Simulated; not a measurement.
# CeB2C2: parallel and opposed starts, part 2 of 2

Wanted: the moments of CeB2C2 and the energy of each order that was tried.

Plane-wave spin-polarised DFT; first run at PBE with U = 6 eV on Ce f; each input names its own settings.

So far, largest site moment (μB): step 2 (run 1 (ferro ++)) 0.973; step 3 (run 2 (antiferro +−)) 0.975; step 4 (start 3: antiferro q=(0,1/2,0) +−+−) 0.975; step 5 (run 4 (antiferro q=(1/2,1/2,1/2) +−+−)) 0.967.

In doubt: a part-filled 4f shell, where there is one, can sit in one of many states (step 7), so energies may not be the lowest and differences between runs may mislead; couplings from runs with rigid moments are approximate, which bears on exchange couplings and what follows from them; derivatives with an open 4f shell can jump between states (in some of the runs), which bears on exchange couplings and what follows from them.

### 7. Start 6: ferro ++

The same order again, its shells started from the orbital state of the lowest run.

Contents of input.yaml:

```yaml
crystal:
  lattice:
    - [5.3958, 0.0, 0.0]
    - [0.0, 5.3958, 0.0]
    - [0.0, 0.0, 3.8442]
  atoms:
    - { symbol: Ce, position: [0.0, 0.0, 0.0], spin: 1.0 }
    - { symbol: Ce, position: [0.5, 0.5, 0.0], spin: 1.0 }
    - { symbol: B, position: [0.361, 0.861, 0.5] }
    - { symbol: B, position: [0.139, 0.361, 0.5] }
    - { symbol: B, position: [0.639, 0.139, 0.5] }
    - { symbol: B, position: [0.861, 0.639, 0.5] }
    - { symbol: C, position: [0.16, 0.66, 0.5] }
    - { symbol: C, position: [0.34, 0.16, 0.5] }
    - { symbol: C, position: [0.84, 0.34, 0.5] }
    - { symbol: C, position: [0.66, 0.84, 0.5] }
magnetization:
  spin_polarized: true
kpoints:
  mp_grid: { grid: [6, 6, 10] }
hamiltonian:
  xc: pbe
  hubbard:
    occupation_matrices:
      a0_more:
        matrix:
          - [0.5615, 0.0063, -0.0817, 0.0272, -0.0144, 0.1565, 0.4532]
          - [0.0063, 0.0061, -0.0009, 0.0005, 0.0003, 0.0017, 0.0059]
          - [-0.0817, -0.0009, 0.018, -0.0037, 0.002, -0.0223, -0.0666]
          - [0.0272, 0.0005, -0.0037, 0.017, 0.0025, 0.0077, 0.0223]
          - [-0.0144, 0.0003, 0.002, 0.0025, 0.0193, -0.0041, -0.0118]
          - [0.1565, 0.0017, -0.0223, 0.0077, -0.0041, 0.0485, 0.1279]
          - [0.4532, 0.0059, -0.0666, 0.0223, -0.0118, 0.1279, 0.3747]
      a0_less:
        matrix:
          - [0.0045, 0.0, 0.0, 0.0, 0.0, -0.0001, -0.0003]
          - [0.0, 0.0056, 0.0, 0.0, 0.0, 0.0, 0.0006]
          - [0.0, 0.0, 0.0057, 0.0, 0.0, 0.0007, 0.0]
          - [0.0, 0.0, 0.0, 0.0135, 0.003, 0.0, -0.0001]
          - [0.0, 0.0, 0.0, 0.003, 0.0167, 0.0, -0.0001]
          - [-0.0001, 0.0, 0.0007, 0.0, 0.0, 0.0042, 0.0]
          - [-0.0003, 0.0006, 0.0, -0.0001, -0.0001, 0.0, 0.004]
      a1_more:
        matrix:
          - [0.5615, -0.0817, 0.0063, -0.0272, -0.0144, -0.4532, -0.1565]
          - [-0.0817, 0.018, -0.0009, 0.0037, 0.002, 0.0666, 0.0223]
          - [0.0063, -0.0009, 0.0061, -0.0005, 0.0003, -0.0059, -0.0017]
          - [-0.0272, 0.0037, -0.0005, 0.017, -0.0025, 0.0223, 0.0077]
          - [-0.0144, 0.002, 0.0003, -0.0025, 0.0193, 0.0118, 0.0041]
          - [-0.4532, 0.0666, -0.0059, 0.0223, 0.0118, 0.3747, 0.1279]
          - [-0.1565, 0.0223, -0.0017, 0.0077, 0.0041, 0.1279, 0.0485]
      a1_less:
        matrix:
          - [0.0045, 0.0, 0.0, 0.0, 0.0, 0.0003, 0.0001]
          - [0.0, 0.0057, 0.0, 0.0, 0.0, 0.0, -0.0007]
          - [0.0, 0.0, 0.0056, 0.0, 0.0, -0.0006, 0.0]
          - [0.0, 0.0, 0.0, 0.0135, -0.003, -0.0001, 0.0]
          - [0.0, 0.0, 0.0, -0.003, 0.0167, 0.0001, 0.0]
          - [0.0003, 0.0, -0.0006, -0.0001, 0.0001, 0.004, 0.0]
          - [0.0001, -0.0007, 0.0, 0.0, 0.0, 0.0, 0.0042]
    sites:
      - { site: 0, l: f, u_eff: 6.0, starting_ns: [{ spin: up, occupation_matrix: a0_more }, { spin: down, occupation_matrix: a0_less }] }
      - { site: 1, l: f, u_eff: 6.0, starting_ns: [{ spin: up, occupation_matrix: a1_more }, { spin: down, occupation_matrix: a1_less }] }
scf:
  occupations: { method: fermi_dirac, width: 0.1 }
  lower_state_search: "off"
checkpoint:
  write: ground.run
  compress: false
  write_wavefunctions: false
  write_every: 100000
```

Started as:

```sh
$ dft run input.yaml --threads 4 --pin off --max-ram 15360MiB --backend cpu --events-out ev --progress --plain --runs-dir out
```

It took 51 s on 4 threads of Arm Neoverse V1, shared host; peak memory 1.3 GiB; 3.2 min of CPU time.

The run ends ferromagnetic, with moments up to 0.973 μB.

It ends on the same state as the earlier run of this order.

### 8. The states side by side

Lowest of the starts tried; no proof of the ground state. Ranking, by row:

```csv
typed order,final state,order kept,energy over the lowest (meV an atom),energy (meV a magnetic atom),largest moment (μB),net moment (μB a cell),atoms
antiferro +-,antiferromagnetic,yes,0,0,0.975,0,10
"antiferro q=(0,1/2,0) +-+-",antiferromagnetic,yes,0.035,0.176,0.975,0,20
ferro ++,ferromagnetic,yes,0.131,0.657,0.973,2.088,10
"antiferro q=(1/2,1/2,1/2) +-+-",antiferromagnetic,yes,0.582,2.91,0.967,0,20
```

### 9. Do the couplings give these energies?

Couplings from a run on the lowest state (rigid moments), the nearest shells, then any above a tenth of the largest J:

```csv
pair,distance (Å),mean J (meV),range within the shell (meV)
Ce–Ce,3.82,-0.00725,0.0054
Ce–Ce,3.84,0.0708,0
Ce–Ce,5.40,0.0218,0.015
Ce–Ce,5.42,-0.0258,0.022
Ce–Ce,6.63,0.00659,0.0077
Ce–Ce,7.63,-0.0108,0
Ce–Ce,7.69,-0.119,0
Ce–Ce,8.53,-0.00416,0
Ce–Ce,8.58,-0.0175,0
Ce–Ce,9.39,0.00848,0.011
```

With E = −Σ J e·e over ordered pairs, summed pair by pair out to 11.48 Å, the orders cost (meV a magnetic atom):

```csv
typed order,self-consistent,from the couplings
antiferro +-,0.0,0.0
"antiferro q=(0,1/2,0) +-+-",0.2,0.4
ferro ++,0.7,0.8
"antiferro q=(1/2,1/2,1/2) +-+-",2.9,0.9
```

### 10. Summary of results

```
lowest state found                : antiferromagnetic (typed antiferro +−)
largest site moment in that state : 0.975 μB
net moment a cell in that state   : 0 μB
next state                        : antiferromagnetic, 0.176 meV a magnetic atom higher
```

In words: Of the runs that finished, the antiferromagnetic state from the start «antiferro +−» lies lowest, with moments up to 0.975 μB, 0.18 meV a magnetic atom below the next, another antiferromagnetic state. The two lowest states lie so close that the mesh, the functional or spin–orbit coupling could swap them. The moments on Ce change by no more than 1 % between the orders, so they keep their size. A coupling run on the lowest state with moments reads a negative rotation (-0.17 meV a cell at q = (0.17, 0.17, -0.10) of its cell, a point of a coarse mesh), so another order, collinear or not, may lie lower; for orders in the ranking the self-consistent energies outweigh this reading. The couplings rank the orders as the self-consistent runs do; the largest miss is 2.02 meV, on an order at 2.91 meV. Not in the ranking, since the run did not finish: «antiferro q=(0,1/2,1/2) +−+−».

**Limits.** The k meshes of the cells are not all equivalent, which blurs small differences. Only free energies at a smearing of 0.1 eV are compared; with states at the Fermi level the differences shift at zero width. Only 4 distinct end states were reached, which is no proof of the ground state: further patterns and wavevectors are not in the ranking. Computed site moments are spin alone, inside a sphere; measured ones hold the orbital part as well. The cell is a database entry; whether it is the phase that this substance takes at low temperature was not checked, so the results belong to this structure alone. The program's own search for lower states was off in the run that this rests on. Compounds of Ce, Sm and Yb can be of mixed valence; a U then imposes a local moment that the real crystal need not have. Open f shells have many stationary orbital fillings and no spin–orbit coupling acts here, so the state need not be the lowest and spin-only moments miss the orbital part.

Calculation against experiment:

```
        quantity  measured  PBE with U = 6 eV on Ce f
moment (Ce) (μB)       1.5             0.98 (-35.0 %)
```

Measured values from arxiv:0710.1698 (2007).

Verdict: The moment is off by -35.0 %. No cell relaxation is part of this session.

[Logs and program files are shortened in this print: banners, set-up blocks, solver, clock and traceback lines can be left out without a mark of their own.]

[Logs are printed without paths, hosts, clocks, repeated set-up lines and the standing remarks that a program may print on its own settings, such as how far it seeks lower states.]

[Hosts, paths, dates, database ids (printed as entryN), source tags and the programs' standing remarks are cut or masked in the printed files.]

[Where a cell is said to come from a database of computed structures, the database is the Materials Project.]
